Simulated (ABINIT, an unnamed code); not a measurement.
# Pt (Fm-3m): phonons and their coupling to the electrons, part 4 of 6

Aim: phonons of metallic Pt (Fm-3m) and how strongly they couple to the electrons.

ABINIT 10.8.3; DFT PBE, scalar-relativistic, plane waves, PseudoDojo norm-conserving pseudopotentials.

So far. Step 7 (Dispersion): All branches are real along the path. Step 8 (Sums over the zone): At 300 K the heat capacity has reached 97 % of the Dulong-Petit value. The relaxed cell has a = 3.970 Å (conventional setting).

## (10) Electron-phonon sums

The double-delta sum over the Fermi surface is done by tetrahedra, which need no width.

The input, eph.abi:

```
# electron-phonon driver
optdriver 7
eph_task 1
getwfk_filepath "nscfo_WFK"
getddb_filepath "all_DDB"
getdvdb_filepath "all_DVDB"
ddb_ngqpt 4 4 4
eph_intmeth 2
eph_fsewin 0.15
symdynmat 0
dipdip 0
dipquad 0
quadquad 0
ph_ngqpt 12 12 12
ph_nqshift 1
ph_qshift 0.0 0.0 0.0
ph_intmeth 1
ph_smear 3.0 meV
ph_ndivsm 8
ph_nqpath 3
ph_qpath 
    0.0 0.0 0.0
    0.5 0.0 0.5
    0.625 0.25 0.625
prtphdos 0

# basis, mesh and filling
ecut 38.0
ngkpt 24 24 24
nshiftk 1
shiftk 0.0 0.0 0.0
istwfk *1
occopt 7
tsmear 0.01
nband 15
nstep 100
diemac 1000000.0
prtebands 0
prtgsr 0

# cell and atoms
acell 5.304318594 5.304318594 5.304318594
rprim 
    0.0 0.7071067812 0.7071067812
    0.7071067812 0.0 0.7071067812
    0.7071067812 0.7071067812 0.0
ntypat 1
znucl 78
natom 1
typat 1
xred 
    0.0 0.0 0.0
pp_dirpath "./pseudo"
pseudos "Pt.upf"
```

Command:

```bash
> mrgdv merge all_DVDB dfpt_gammao_POT1 dfpt_qo_DS1_POT1 dfpt_qo_DS1_POT2 dfpt_qo_DS2_POT1 dfpt_qo_DS2_POT2 dfpt_qo_DS3_POT1 dfpt_qo_DS4_POT1 dfpt_qo_DS4_POT2 dfpt_qo_DS4_POT3 dfpt_qo_DS5_POT1 dfpt_qo_DS5_POT3 dfpt_qo_DS6_POT1 dfpt_qo_DS7_POT1 dfpt_qo_DS7_POT2
> OMP_NUM_THREADS=1 mpirun -n 8 abinit eph.abi > eph.log
```

eph.abo, the main output file:

```text
[banners, grids, parts of the stress and lines that vanish by symmetry left out]
- input  file    -> eph.abi
- output file    -> eph.abo
- root for input  files -> ephi
- root for output files -> epho

 Symmetries : space group Fm -3 m (#225); Bravais cF (face-center cubic)
================================================================================
 Values of the parameters that define the memory need of the present run
     intxc =       0    ionmov =       0      iscf =       7    lmnmax =       8
     lnmax =       8     mgfft =      30  mpssoang =       4    mqgrid =    3001
     natom =       1  nloc_mem =       1    nspden =       1   nspinor =       1
    nsppol =       1      nsym =      48    n1xccc =    2501    ntypat =       1
    occopt =       7   xclevel =       2
-    mband =          15        mffmem =           1         mkmem =          52
       mpw =        1243          nfft =       27000          nkpt =         413
================================================================================
================================================================================

--------------------------------------------------------------------------------
------------- Echo of variables that govern the present computation ------------
--------------------------------------------------------------------------------
-
- outvars: echo of selected default values
-   iomode0 =  0 , fftalg0 =312 , wfoptalg0 =  0
-
- outvars: echo of global parameters not present in the input file
-  max_nthreads =    1
-
 -outvars: echo values of preprocessed input variables --------
            acell      5.3043185940E+00  5.3043185940E+00  5.3043185940E+00 Bohr
              amu      1.95080000E+02
        ddb_ngqpt        4    4    4
           dipdip           0
          dipquad           0
             ecut      3.80000000E+01 Hartree
       eph_fsewin      1.50000000E-01 Hartree
-          fftalg         312
           istwfk        1    0    0    0    0    0    0    0    0    0
                         0    0    1    0    0    0    0    0    0    0
                         0    0    0    0    0    0    0    0    0    0
                         0    0    0    0    0    0    0    0    0    0
                         0    0    0    0    0    0    0    0    0    0
                       outvar_i_n : Printing only first  50 k-points.
              ixc     -101130
              kpt      0.00000000E+00  0.00000000E+00  0.00000000E+00
                       4.16666667E-02  0.00000000E+00  0.00000000E+00
                       8.33333333E-02  0.00000000E+00  0.00000000E+00
                       1.25000000E-01  0.00000000E+00  0.00000000E+00
                       [...]
                       outvar_i_n : Printing only first  50 k-points.
         kptrlatt       24    0    0      0   24    0      0    0   24
          kptrlen      1.27303646E+02
P           mkmem          52
            natom           1
            nband          15
            ngfft          30      30      30
             nkpt         413
            nstep         100
             nsym          48
           ntypat           1
              occ      2.000000  2.000000  2.000000  2.000000  2.000000  2.000000
                       2.000000  2.000000  2.000000  0.000000  0.000000  0.000000
                       0.000000  0.000000  0.000000
                       2.000000  2.000000  2.000000  2.000000  2.000000  2.000000
                       [...]
                       prtocc : prtvol=0, do not print more k-points.
           occopt           7
        optdriver           7
       ph_intmeth        1
        ph_ndivsm           8
         ph_ngqpt       12   12   12
        ph_nqpath           3
         ph_smear      1.10247967E-04 Hartree
        prtebands           0
           prtgsr           0
         prtphdos           0
         quadquad           0
            rprim      0.0000000000E+00  7.0710678120E-01  7.0710678120E-01
                       7.0710678120E-01  0.0000000000E+00  7.0710678120E-01
                       7.0710678120E-01  7.0710678120E-01  0.0000000000E+00
          spgroup         225
        symdynmat        0
           symrel      1  0  0   0  1  0   0  0  1      -1  0  0   0 -1  0   0  0 -1
                       0 -1  1   0 -1  0   1 -1  0       0  1 -1   0  1  0  -1  1  0
                      -1  0  0  -1  0  1  -1  1  0       1  0  0   1  0 -1   1 -1  0
                       0  1 -1   1  0 -1   0  0 -1       0 -1  1  -1  0  1   0  0  1
                       [...]
            typat      1
              wtk        0.00007    0.00058    0.00058    0.00058    0.00058    0.00058
                         0.00058    0.00058    0.00058    0.00058    0.00058    0.00058
                         0.00029    0.00043    0.00174    0.00174    0.00174    0.00174
                         0.00174    0.00174    0.00174    0.00174    0.00174    0.00174
                       [...]
                       outvars : Printing only first  50 k-points.
            znucl       78.00000

================================================================================

 chkinp: Checking input parameters for consistency.

================================================================================
== DATASET  1 ==================================================================
-   mpi_nproc: 8, omp_nthreads: 1 (-1 if OMP is not activated)

--- !DatasetInfo
iteration_state: {dtset: 1, }
dimensions: {natom: 1, nkpt: 413, mband: 15, nsppol: 1, nspinor: 1, nspden: 1, mpw: 1243, }
cutoff_energies: {ecut:  38.0, pawecutdg:  -1.0, }
electrons: {nelect:   1.80000000E+01, charge:   0.00000000E+00, occopt:   7.00000000E+00, tsmear:   1.00000000E-02, }
meta: {optdriver: 7, eph_task: 1, }
...

 mkfilename: getwfk from: nscfo_WFK

 mkfilename: getddb from: all_DDB

 mkfilename: getdvdb from: all_DVDB

- Reading GS states from WFK file: nscfo_WFK
- Reading DDB from file: all_DDB
- Reading DVDB from file: all_DVDB

  ==== Info on the Cryst% object ====
 Real(R)+Recip(G) space primitive vectors, cartesian coordinates (Bohr,Bohr^-1):
 R(1)=  0.0000000  3.7507196  3.7507196  G(1)= -0.1333078  0.1333078  0.1333078
 R(2)=  3.7507196  0.0000000  3.7507196  G(2)=  0.1333078 -0.1333078  0.1333078
 R(3)=  3.7507196  3.7507196  0.0000000  G(3)=  0.1333078  0.1333078 -0.1333078
 Unit cell volume ucvol=  1.0552948E+02 bohr^3
 Angles (23,13,12)=  6.00000000E+01  6.00000000E+01  6.00000000E+01 degrees
 Time-reversal symmetry is present
 Reduced atomic positions [iatom, xred, symbol]:
    1)    0.0000000  0.0000000  0.0000000  Pt

 DDB file with 8 blocks has been read.
- Cannot find dielectric tensor and Born effective charges in DDB file: all_DDB
 Values initialized with zeros.
- Cannot find quadrupole tensor in DDB file: all_DDB
 Values initialized with zeros.
       Homogeneous q point set in the B.Z.
 Grid q points  :       64
  1)   0.00000000E+00  0.00000000E+00  0.00000000E+00
  2)   2.50000000E-01  0.00000000E+00  0.00000000E+00
  3)   5.00000000E-01  0.00000000E+00  0.00000000E+00
  4)  -2.50000000E-01  0.00000000E+00  0.00000000E+00
  5)   0.00000000E+00  2.50000000E-01  0.00000000E+00
  6)   2.50000000E-01  2.50000000E-01  0.00000000E+00
  7)   5.00000000E-01  2.50000000E-01  0.00000000E+00
  8)  -2.50000000E-01  2.50000000E-01  0.00000000E+00
  9)   0.00000000E+00  5.00000000E-01  0.00000000E+00
 10)   2.50000000E-01  5.00000000E-01  0.00000000E+00
 11)   5.00000000E-01  5.00000000E-01  0.00000000E+00
 12)  -2.50000000E-01  5.00000000E-01  0.00000000E+00
 13)   0.00000000E+00 -2.50000000E-01  0.00000000E+00
 14)   2.50000000E-01 -2.50000000E-01  0.00000000E+00
[...]
58)   2.50000000E-01  5.00000000E-01 -2.50000000E-01
 59)   5.00000000E-01  5.00000000E-01 -2.50000000E-01
 60)  -2.50000000E-01  5.00000000E-01 -2.50000000E-01
 61)   0.00000000E+00 -2.50000000E-01 -2.50000000E-01
 62)   2.50000000E-01 -2.50000000E-01 -2.50000000E-01
 63)   5.00000000E-01 -2.50000000E-01 -2.50000000E-01
 64)  -2.50000000E-01 -2.50000000E-01 -2.50000000E-01

 The interatomic forces have been obtained

--- Pseudopotential description ------------------------------------------------
- pspini: atom type   1  psp file is ./pseudo/Pt.upf

   4.77721329E+02                                ecore*ucvol(ha*bohr**3)
--------------------------------------------------------------------------------

 Linear tetrahedron method.
 Mesh step:  10.0 (meV) with npts: 13872
 From emin: -91.2 to emax:  47.5 (eV)
 Number of k-points in the IBZ: 413
 Fermi level:   1.56098743E+01 (eV)
 Total electron DOS at Fermi level in states/eV:   2.33177510E+00
 Total number of electrons at eF:   18.0

- Writing electron DOS to file: epho_EDOS

 ==== Fermi surface info ====
 FS integration done with tetrahedron method
 Total number of k-points in the full mesh: 13824
 For spin: 1
    Number of BZ k-points close to the Fermi surface: 13824 [100.0 %]
    Maximum number of bands crossing the Fermi level: 5
    min band: 6
    Max band: 10

 q-point =    0.000000E+00    0.000000E+00    0.000000E+00
 Mode number    Frequency (Ha)  Linewidth (Ha)  Lambda(q,n)
    1        0.000000E+00    0.000000E+00    0.000000E+00
    2        0.000000E+00    0.000000E+00    0.000000E+00
    3        0.000000E+00    0.000000E+00    0.000000E+00

 q-point =    2.500000E-01    0.000000E+00    0.000000E+00
 Mode number    Frequency (Ha)  Linewidth (Ha)  Lambda(q,n)
    1        2.352219E-04    3.278788E-06    2.972835E-01
    2        2.352219E-04    3.331852E-06    3.020947E-01
    3        5.773763E-04    1.036246E-05    1.559401E-01

 q-point =    5.000000E-01    0.000000E+00    0.000000E+00
 Mode number    Frequency (Ha)  Linewidth (Ha)  Lambda(q,n)
    1        3.984604E-04    5.112272E-06    1.615312E-01
    2        3.984604E-04    5.125428E-06    1.619469E-01
    3        8.398777E-04    6.818198E-06    4.848979E-02

 q-point =    2.500000E-01    2.500000E-01    0.000000E+00
 Mode number    Frequency (Ha)  Linewidth (Ha)  Lambda(q,n)
    1        3.390063E-04    2.659392E-06    1.160860E-01
    2        3.390063E-04    2.662298E-06    1.162128E-01
    3        5.938971E-04    1.266255E-05    1.800992E-01

 q-point =    5.000000E-01    2.500000E-01    0.000000E+00
 Mode number    Frequency (Ha)  Linewidth (Ha)  Lambda(q,n)
    1        4.615093E-04    4.433573E-06    1.044253E-01
    2        4.916764E-04    9.996746E-06    2.074497E-01
[...]
q-point =   -2.500000E-01    2.500000E-01    0.000000E+00
 Mode number    Frequency (Ha)  Linewidth (Ha)  Lambda(q,n)
[...]
3        7.167527E-04    1.008036E-05    9.843518E-02

 q-point =    5.000000E-01    5.000000E-01    0.000000E+00
 Mode number    Frequency (Ha)  Linewidth (Ha)  Lambda(q,n)
    1        5.470996E-04    1.906910E-05    3.196026E-01
    2        5.470996E-04    1.914530E-05    3.208797E-01
    3        8.144285E-04    9.494890E-05    7.181198E-01

 q-point =   -2.500000E-01    5.000000E-01    2.500000E-01
 Mode number    Frequency (Ha)  Linewidth (Ha)  Lambda(q,n)
    1        4.680102E-04    1.723014E-05    3.946307E-01
    2        6.583894E-04    6.458594E-06    7.474551E-02
    3        6.583894E-04    6.461192E-06    7.477559E-02

 lambda=   0.5378

== END DATASET(S) ==============================================================
================================================================================

 -outvars: echo values of variables after computation
            acell      5.3043185940E+00  5.3043185940E+00  5.3043185940E+00 Bohr
           etotal      0.0000000000E+00
            fcart      0.0000000000E+00  0.0000000000E+00  0.0000000000E+00
           strten      0.0000000000E+00  0.0000000000E+00  0.0000000000E+00
================================================================================
```

Read from the output:

- electron-phonon coupling constant: 0.5378
- density of states at the Fermi level: 2.332 states/eV/cell
- logarithmic mean frequency weighted by the coupling: 139.8 K

Couplings of single modes at the solved wavevectors; frequencies and widths converted from Hartree. Mode couplings:

```csv
q (fractions),mode,frequency (cm⁻¹),lambda,linewidth (GHz)
0.25 0 0,1,51.6,0.2973,21.57
0.25 0 0,2,51.6,0.3021,21.92
0.25 0 0,3,126.7,0.1559,68.18
0.5 0 0,1,87.5,0.1615,33.64
0.5 0 0,2,87.5,0.1619,33.72
0.5 0 0,3,184.3,0.0485,44.86
0.25 0.25 0,1,74.4,0.1161,17.5
0.25 0.25 0,2,74.4,0.1162,17.52
0.25 0.25 0,3,130.3,0.1801,83.32
0.5 0.25 0,1,101.3,0.1044,29.17
0.5 0.25 0,2,107.9,0.2074,65.78
0.5 0.25 0,3,167.2,0.0445,33.88
-0.25 0.25 0,1,72.6,0.4128,59.29
-0.25 0.25 0,2,107.2,0.1989,62.2
-0.25 0.25 0,3,157.3,0.0984,66.33
0.5 0.5 0,1,120.1,0.3196,125.5
0.5 0.5 0,2,120.1,0.3209,126
0.5 0.5 0,3,178.7,0.7181,624.7
-0.25 0.5 0.25,1,102.7,0.3946,113.4
-0.25 0.5 0.25,2,144.5,0.0747,42.5
-0.25 0.5 0.25,3,144.5,0.0748,42.51
```

ω_log is not in the output file: it is worked out here from the mode couplings with the weights of the stars. The run also writes an interpolated α²F; it is smeared by 3 meV, which distorts soft spectra, and is not used here.

λ sums to 0.54 on the q mesh, where the acoustic modes at Γ count as zero; the strongest single coupling, 0.72, is that of mode 3 at q = (0.5 0.5 0) (the Gaussian sums give totals of 0.35 and 0.27), a spike that the Gaussian sums don't show.

[end of part 4 of 6]

[Host names and launcher messages were left out of these logs when they were recorded.]

[Logs are printed without paths, hosts, clocks, repeated set-up lines and the standing remarks that a program may print on its own settings, such as how far it seeks lower states.]

[Hosts, paths, dates, database ids (printed as entryN), source tags and the programs' standing remarks are cut or masked in the printed files.]
